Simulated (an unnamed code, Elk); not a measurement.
# Cost against accuracy in the optics of HfS2 (model structure)

Settings are changed, step by step, from a base run on HfS2 (model structure). The cell was made here by substitution or stacking, whether or not such a phase is known. The cell is first relaxed with the unnamed code.

Method: DFT, PBE, all-electron APW+lo, Dirac cores, scalar-relativistic bands, independent-particle optical response without local fields, in Elk 11.2.3 (patched build).

**1. The structure**

The cell holds 3 atoms: 1 Hf and 2 S. Cell: a = 3.551 Å, b = 3.551 Å, c = 29.611 Å, α = 90.0°, β = 90.0°, γ = 120.0°. All Ti replaced by Hf in a single layer of TiS2. Vacuum lies along c. The height across the vacuum is the one that the program set for its solve, not the one typed.

**2. Relaxation**

Spectra hang on bond lengths, so the cell is first brought to its minimum.

This step: DFT, PBE, plane-wave PAW, default files, scalar-relativistic, relaxation (unnamed code).

Contents of input.yaml:

```yaml
crystal:
  lattice:
    - [3.5507349665, 2.9e-09, 0.0]
    - [-1.7753674857, 3.0750266816, 0.0]
    - [0.0, 0.0, 18.80316428]
  atoms:
    - { symbol: Hf, position: [0.0, 0.0, 0.50009571] }
    - { symbol: S, position: [0.6666666667, 0.3333333333, 0.57725939] }
    - { symbol: S, position: [0.3333333333, 0.6666666667, 0.42274061] }
  periodic: [true, true, false]
kpoints:
  mp_grid: { grid: [7, 7, 1] }
scf:
  occupations: { method: fermi_dirac, width: 0.05 }
hamiltonian:
  xc: pbe
output:
  forces: true
  stress: true
relax:
  f_tol: 0.02
  max_steps: 50
  cell: {}
```

Command:

```console
$ dft run input.yaml --threads 2 --pin off --max-ram 5120MiB --backend cpu --events-out ev --progress --plain --runs-dir out
```

Numbers of over 12 decimals in the logs are rounded to 6 here.

What it wrote:

```text
[...]
F+E_penalty+E_count = -17530.20165794 eV   max|allowed force component| = 1.401e-3 eV/Å   (the final SCF, on the basis selected at the relaxed cell)
  cell:  # Å, volume = 342.4050 Å³
    - [3.654088, 2.9478870404420775e-9, 0]
    - [-1.827044, 3.164533, 0]
    - [0, 0, 29.610884]
  atoms:
    - { symbol: Hf, position: [0, 0, 0.317524] }
    - { symbol: S, position: [0.666667, 0.333333, 0.366327] }
    - { symbol: S, position: [0.333333, 0.666667, 0.268723] }
[key lines of the parts left out:]
SCF converged after 8 iterations
Free energy (F): -17530.201658 eV
Fermi energy:    -5.764047 eV
P = ½ c Tr σ = -0.0220 N/m
```

Run time: 12 s. Hardware: 2 threads of Intel Xeon Platinum 8488C (Sapphire Rapids), shared host; peak memory 0.53 GiB.

With the open boundary the program solves in a cell lengthened to 29.6 Å along the normal; volumes below are of that cell.

Step by step:

```tsv
step	energy less that of the first step (eV)	largest force component (eV/Å)	volume (Å³)
1	0.0000	0.5134	323.31
2	-0.0711	0.2264	341.24
3	-0.0729	0.1215	345.13
4	-0.0754	0.0011	342.40
5*	-0.0760	0.0014	342.40
```

Relaxation steps marked * repeat the geometry before them on a plane-wave basis chosen anew for their cell, so energy and pressure can jump there.

The run keeps the 6 symmetry operations that it works with, so distortions that break them were not tested.

```tsv
cell as run	before	after	change
a (Å)	3.551	3.654	+2.9 %
b (Å)	3.551	3.654	+2.9 %
```

Final coordinates:

```xyz
3
Lattice="3.6541 0.0000 0.0000 -1.8270 3.1645 0.0000 0.0000 0.0000 29.6109" Properties=species:S:1:pos:R:3
Hf    0.0000    0.0000    9.4022
S     1.8270    1.0548   10.8473
S     0.0000    2.1097    7.9571
```

The relaxation ends with a largest force component of 0.0014 eV/Å.

**3. Ground state**

First the ground state: is it a metal or has it a gap?

This step: DFT, PBE, all-electron APW+lo, Dirac cores, scalar-relativistic bands, ground state (Elk 11.2.3 (patched build)).

The cell differs from the one that the last finished run ended in (c 29.611 → 18.803 Å).

Contents of elk.in:

```
tasks
  0
  120

xctype
  20

nempty
  11

lorbcnd
  .true.

rgkmax
  7.0

swidth
  0.0018375

maxscl
  100

epsengy
  1e-05

sppath
  './'

avec
  6.905226089871 0.000000005522 0.000000000000
  -3.452613049718 5.980101209943 0.000000000000
  0.000000000000 0.000000000000 35.532830765546

atoms
  2
  'Hf.in'
  1
  0.000000000000 1.000000000000 0.500000000000   0.000 0.000 0.000
  'S.in'
  2
  0.666666666667 0.333333333333 0.576852924400   0.000 0.000 0.000
  0.333333333333 0.666666666667 0.423147075600   0.000 0.000 0.000

ngridk
  10 10 1

vkloff
  0.5000 0.5000 0.0000
```

Command:

```console
$ OMP_NUM_THREADS=2 elk
```

What it wrote:

```text
┌─────────────────────────┐
│ Elk code version 11.2.3 │
└─────────────────────────┘

All units are atomic (Hartree, Bohr, etc.)

┌─────────────────────────────────────────────────┐
│ Ground-state run starting from atomic densities │
└─────────────────────────────────────────────────┘

Lattice vectors :
   6.905226090      0.5522000000E-08   0.000000000
  -3.452613050       5.980101210       0.000000000
   0.000000000       0.000000000       35.53283077

Reciprocal lattice vectors :
  0.9099173905      0.5253410513      -0.000000000
[...]
muffin-tins (core leakage)
  species : 1 (Hf)
[...]
species : 2 (S)
   atom 1                    :    14.29257347     (  0.1338595043E-03)
   atom 2                    :    14.29257347     (  0.1338595043E-03)
 total in muffin-tins        :    98.64415231
 total calculated charge     :    103.9969406
 total charge                :    104.0000000
 error                       :   0.3059403727E-02

┌──────────────────────────────┐
│ Self-consistent loop stopped │
└──────────────────────────────┘

Warning : core states of species 2 leak from the muffin-tin :   0.1338595043E-03

Wrote STATE.OUT
[key lines of the parts left out:]
total energy                :     -15896.396410224
```

This step gave:

```
total energy           : -15896 Ha
Fermi energy           : -2.412 eV
DOS at the Fermi level : 1.68e-6 states/eV/cell
gap on the k-mesh      : 1.406 eV
direct gap on the mesh : 2.183 eV
```

There is a gap, 1.41 eV on this mesh (points off the mesh can give less), so no carriers' term is needed.

**4. Independent particles**

The spectrum is a sum over vertical transitions between filled and empty bands at the fixed density, so many empty bands are needed.

This step: DFT, PBE, all-electron APW+lo, Dirac cores, scalar-relativistic bands, independent-particle optical response without local fields (Elk 11.2.3 (patched build)).

Changes to elk.in since step 3:

```diff
@@ -1,4 +1,7 @@
 tasks
-  0
-  120
+  121
+
+optcomp
+  1 1
+  3 3
 
@@ -17,9 +20,7 @@
 swidth
-  0.0018375
+  0.0055124
 
-maxscl
-  100
-
-epsengy
-  1e-05
+wplot
+  400 100 0
+  0.0 0.55124
```

Command:

```console
$ OMP_NUM_THREADS=2 elk
```

What it wrote:

```text
┌─────────────────────────────────┐
│ Elk code version 11.2.3 started │
└─────────────────────────────────┘

Info(readinput): the functional depends on the density's gradient
 muffin-tin radial points multiplied by    2.00000
 (not where nrmtscf is given)

┌────────────────────┐
│ Current task : 121 │
└────────────────────┘
Info(checkmt): changed muffin-tin radius of species 1 (Hf) from   2.8000 to   2.6781
Info(checkmt): changed muffin-tin radius of species 2 (S) from   2.2000 to   2.1042

Info(findsymcrys): atomic basis shift (lattice) :
   0.000000000       0.000000000      0.5000000000
See GEOMETRY.OUT for new atomic positions

Info(dielectric):
 dielectric tensor written to EPSILON_ij.OUT
 optical conductivity written to SIGMA_ij.OUT
 for components
  i = 1, j = 1
  i = 3, j = 3

┌──────────────────┐
│ Elk code stopped │
└──────────────────┘
```

Numbers from this step:

```
static polarisability along x : 4.412 Å
```

The absorbance of the free sheet, E ∥ x has structure finer than the step of the table below, so its rows give means over 0.5 eV, whole bins alone (the curve runs from 0 to 15.0 eV). Peaks (eV: height): 2.70: 17.0, 6.34: 16.2, 8.85: 11.1.

Sum at mesh points, not converged in k; values under the direct gap are tails of Lorentzian lines. The absorbance of the free sheet, E ∥ x by photon energy; means over each step:

photon energy (eV), absorbance of the free sheet, E ∥ x (%) and a bar:
```
      0.5        0.0 
      1.0        0.1 
      1.5        0.4 #
      2.0        2.3 #####
      2.5       11.9 #########################
      3.0        9.2 ###################
      3.5        4.2 #########
      4.0        4.3 #########
      4.5        5.6 ############
      5.0        7.6 ################
      5.5       13.7 ############################
      6.0       13.9 #############################
      6.5       14.5 ##############################
      7.0       13.5 ############################
      7.5       11.0 #######################
      8.0       10.1 #####################
      8.5        9.2 ###################
      9.0       10.3 #####################
      9.5        9.6 ####################
     10.0       10.0 #####################
     10.5        7.7 ################
     11.0        6.4 #############
     11.5        6.4 #############
     12.0        6.7 ##############
     12.5        7.0 ###############
     13.0        7.2 ###############
     13.5        7.0 ###############
     14.0        6.6 ##############
     14.5        5.6 ############
```

**5. RPA with local fields**

Local fields let the induced charge screen the field inside the cell, which as a rule lowers ε, most along directions where the density is uneven.

This step: DFT, PBE, all-electron APW+lo, Dirac cores, scalar-relativistic bands, RPA, optical limit (Elk 11.2.3 (patched build)).

Changes to elk.in since step 4:

```diff
@@ -1,3 +1,9 @@
 tasks
-  121
+  320
+
+fxctype
+  1
+
+gmaxrf
+  2
```

Command:

```console
$ OMP_NUM_THREADS=2 elk
```

What it wrote:

```text

```

The run was cut off at its time limit.

**6. Scissors of 0.5 eV**

A scissors shift moves all empty bands up rigidly, as a cheap stand-in for the quasiparticle correction.

This step: DFT, PBE, all-electron APW+lo, Dirac cores, scalar-relativistic bands, independent-particle optical response without local fields (Elk 11.2.3 (patched build)).

Changes to elk.in since step 5:

```diff
@@ -1,9 +1,3 @@
 tasks
-  320
-
-fxctype
-  1
-
-gmaxrf
-  2
+  121
 
@@ -32,2 +26,5 @@
 
+scissor
+  0.018375
+
 sppath
```

Command:

```console
$ OMP_NUM_THREADS=2 elk
```

What it wrote:

```text
┌─────────────────────────────────┐
│ Elk code version 11.2.3 started │
└─────────────────────────────────┘

Info(readinput): the functional depends on the density's gradient
 muffin-tin radial points multiplied by    2.00000
 (not where nrmtscf is given)

┌────────────────────┐
│ Current task : 121 │
└────────────────────┘
Info(checkmt): changed muffin-tin radius of species 1 (Hf) from   2.8000 to   2.6781
Info(checkmt): changed muffin-tin radius of species 2 (S) from   2.2000 to   2.1042

Info(findsymcrys): atomic basis shift (lattice) :
   0.000000000       0.000000000      0.5000000000
See GEOMETRY.OUT for new atomic positions

Info(dielectric):
 dielectric tensor written to EPSILON_ij.OUT
 optical conductivity written to SIGMA_ij.OUT
 for components
  i = 1, j = 1
  i = 3, j = 3

┌──────────────────┐
│ Elk code stopped │
└──────────────────┘
```

Read-outs, printed or worked out from the files:

```
static polarisability along x : 3.901 Å
```

The absorbance of the free sheet has structure finer than the step of the table below, so its rows give means over 0.5 eV, whole bins alone (the curve runs from 0 to 15.0 eV). Peaks (eV: height): base run 2.70: 17.0, 6.34: 16.2, 8.85: 11.1; scissors of 0.5 eV 3.23: 19.4, 6.83: 17.3, 9.38: 11.6.

The runs together. The absorbance of the free sheet by photon energy; means over each step:

```tsv
photon energy (eV)	base run (%)	scissors of 0.5 eV (%)
0.5	0.0219	0.0131
1.0	0.104	0.0575
1.5	0.383	0.171
2.0	2.33	0.521
2.5	11.9	2.88
3.0	9.18	13.9
3.5	4.16	10.5
4.0	4.35	4.74
4.5	5.62	4.88
5.0	7.59	6.21
5.5	13.7	8.29
6.0	13.9	14.7
6.5	14.5	14.9
7.0	13.5	15.4
7.5	11.0	14.3
8.0	10.1	11.6
8.5	9.25	10.7
9.0	10.3	9.74
9.5	9.63	10.8
10.0	9.96	10.1
10.5	7.72	10.4
11.0	6.44	8.06
11.5	6.40	6.72
12.0	6.74	6.66
12.5	7.05	7.00
13.0	7.15	7.31
13.5	7.04	7.41
14.0	6.57	7.28
14.5	5.57	6.79
```

The static polarisability goes from 4.41 to 3.90 Å.

**7. Loss at larger momentum**

At finite momentum transfer the loss function −Im 1/ε shows plasmons and single-particle transitions.

This step: DFT, PBE, all-electron APW+lo, Dirac cores, scalar-relativistic bands, RPA, finite momentum transfer (Elk 11.2.3 (patched build)).

Changes to elk.in since step 6:

```diff
@@ -1,7 +1,12 @@
 tasks
-  121
+  320
 
-optcomp
-  1 1
-  3 3
+fxctype
+  1
+
+gmaxrf
+  2
+
+vecql
+  1.000000000000 0.000000000000 0.000000000000
 
@@ -24,6 +29,3 @@
   400 100 0
-  0.0 0.55124
-
-scissor
-  0.018375
+  0.0 1.46997
```

Command:

```console
$ OMP_NUM_THREADS=2 elk
```

What it wrote:

```text

```

The run was cut off at its time limit.

**8. What came out**

```
static polarisability along x : 4.41 Å
```

**Reading.** The static polarisability moves in “scissors of 0.5 eV” (-12 %). On the mesh the gap is 1.41 eV and the least direct gap 2.18 eV, so on this mesh the band edges lie at different points. Excitons and phonon-assisted transitions are missing, and so are local fields; PBE gaps are as a rule too small, which pulls the onset down and the polarisability up. Spin-orbit coupling is left out although heavy atoms are present. In the base run the cell is 18.8 Å high, and the in-plane polarisability is (ε − 1) times that height over 4π; a run in another cell uses its own height. The mesh misses the corner K of the hexagonal zone, so gaps read from it can be too wide where band edges lie there. In the base run the sum runs over mesh points 0.20 Å⁻¹ apart with no interpolation, so peaks are partly noise of the mesh and static values carry its error. The mesh is shifted off Γ, so gaps read from it can miss the band edges. Besides steps told in other documents, this task had 4 steps that ran out of time; those not told in a step above aren't shown.

[Machine, clock and banner lines and Python warnings are left out of the logs.]

[Logs are printed without paths, hosts, clocks, repeated set-up lines and the standing remarks that a program may print on its own settings, such as how far it seeks lower states.]

[Hosts, paths, dates, database ids (printed as entryN), source tags and the programs' standing remarks are cut or masked in the printed files.]
